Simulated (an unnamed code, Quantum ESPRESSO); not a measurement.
# Ta: vibrational entropy S against temperature, fitted and tested on a withheld row

System: Ta, 1 Ta in the cell, space group Im-3m. Cell as run: a = 2.872, b = 2.872, c = 2.872 Å, angles 109.5, 109.5, 109.5°, 1 atoms.

Method: DFT PBE, scalar-relativistic, plane waves, PseudoDojo norm-conserving pseudopotentials (Quantum ESPRESSO 7.5). Settings shared by all rows: cutoff 50 Ry, 16×16×16 k-mesh, Marzari-Vanderbilt occupations, smearing width 0.02 Ry, 4×4×4 q-mesh, acoustic sum rule “crystal”, DOS mesh 19×19×19. λ is 1.1 by Gaussian broadening on the dense mesh and 0.98 by the unnamed code's sums without a broadening; neither is converged in the meshes. These are harmonic frequencies at zero temperature: anharmonic shifts and linewidths and thermal expansion are left out. Spin-orbit coupling is left out, which can matter for the heavy elements here. The relaxation ran at 50 Ry, under the 58 Ry recommended for these files; the stress of so short a basis can leave the cell about one per cent too small. The cutoff lies under the value recommended for these files.

Harmonic thermodynamic functions per atom, summed over the density of states scaled to three modes an atom; melting is ignored.

The table, with one value held back:

```csv
temperature (K),vibrational entropy S (J/mol-atom/K)
0,0.00
50,6.13
100,17.59
200,33.02
300,42.77
400,49.81
500,?
600,59.83
700,63.66
800,66.98
900,69.91
1000,72.53
```

Q: Fit the rows given and predict the vibrational entropy S at temperature = 500 K.

**Law.** At high temperature the harmonic entropy is S = 3R [ln(T/θ₀) + 1] + b/T², with kθ₀ the geometric mean of ħω, so S − 3R ln T is a straight line in 1/T² (3R = 24.943 J/(mol K), T in K). Only rows from 300 K up are used. In symbols, S − 3R ln T = c0 + c1 (10⁴/T²), with vibrational entropy S in J/mol-atom/K.

**Fit.** Least squares on 7 rows: the means are 0.0371096 for 10⁴/T² and -99.7016 for S − 3R ln T; the sums about the means are Sxx = 0.00829651 and Sxy = 0.0221299. So c1 = Sxy/Sxx = 2.6674 and c0 = -99.7016 − c1 × 0.0371096 = -99.8006.

```csv
temperature (K),10⁴/T²,S − 3R ln T,computed,fit,computed − fit
300,0.11111,-99.5017,42.77,42.768,0.002
400,0.0625,-99.6375,49.81,49.814,-0.004
600,0.027778,-99.7312,59.83,59.835,-0.005
700,0.020408,-99.7462,63.66,63.660,0.000
800,0.015625,-99.7569,66.98,66.978,0.002
900,0.012346,-99.7649,69.91,69.907,0.003
1000,0.01,-99.7729,72.53,72.529,0.001
```

The intercept is 3R (1 − ln θ₀), so θ₀ = exp(1 − c0/3R) = 149 K, or 103 cm⁻¹.

**Prediction.** At temperature = 500 K, 10⁴/T² = 0.04, the fit gives S − 3R ln T = -99.6939, so the law predicts 55.320 J/mol-atom/K. The computed value is 55.32 J/mol-atom/K, within one unit of its last digit of the prediction. The row lies between fitted rows, so this is an interpolation.

Wall times in the study that this comes from, which may hold more runs than are used here (PBE, Ta, 1 atom, k-mesh 16×16×16, cutoff 50 Ry, q-mesh 4×4×4), on shared hosts:

| program | run | hardware | wall time |
| --- | --- | --- | --- |
| Quantum ESPRESSO's ph.x | phonons by linear response | 8 MPI ranks of Intel Xeon at 2.70GHz | 19 min |
| Quantum ESPRESSO's matdyn.x | phonon density of states, Eliashberg function | 1 thread of Intel Xeon at 2.70GHz | 36 s |

Each time is that of one step. Some steps read the files of earlier runs, which need not all be listed here.

[Host names and launcher messages were left out of these logs when they were recorded.]

[Logs are printed without paths, hosts, clocks, repeated set-up lines and the standing remarks that a program may print on its own settings, such as how far it seeks lower states.]

[Hosts, paths, dates, database ids (printed as entryN), source tags and the programs' standing remarks are cut or masked in the printed files.]
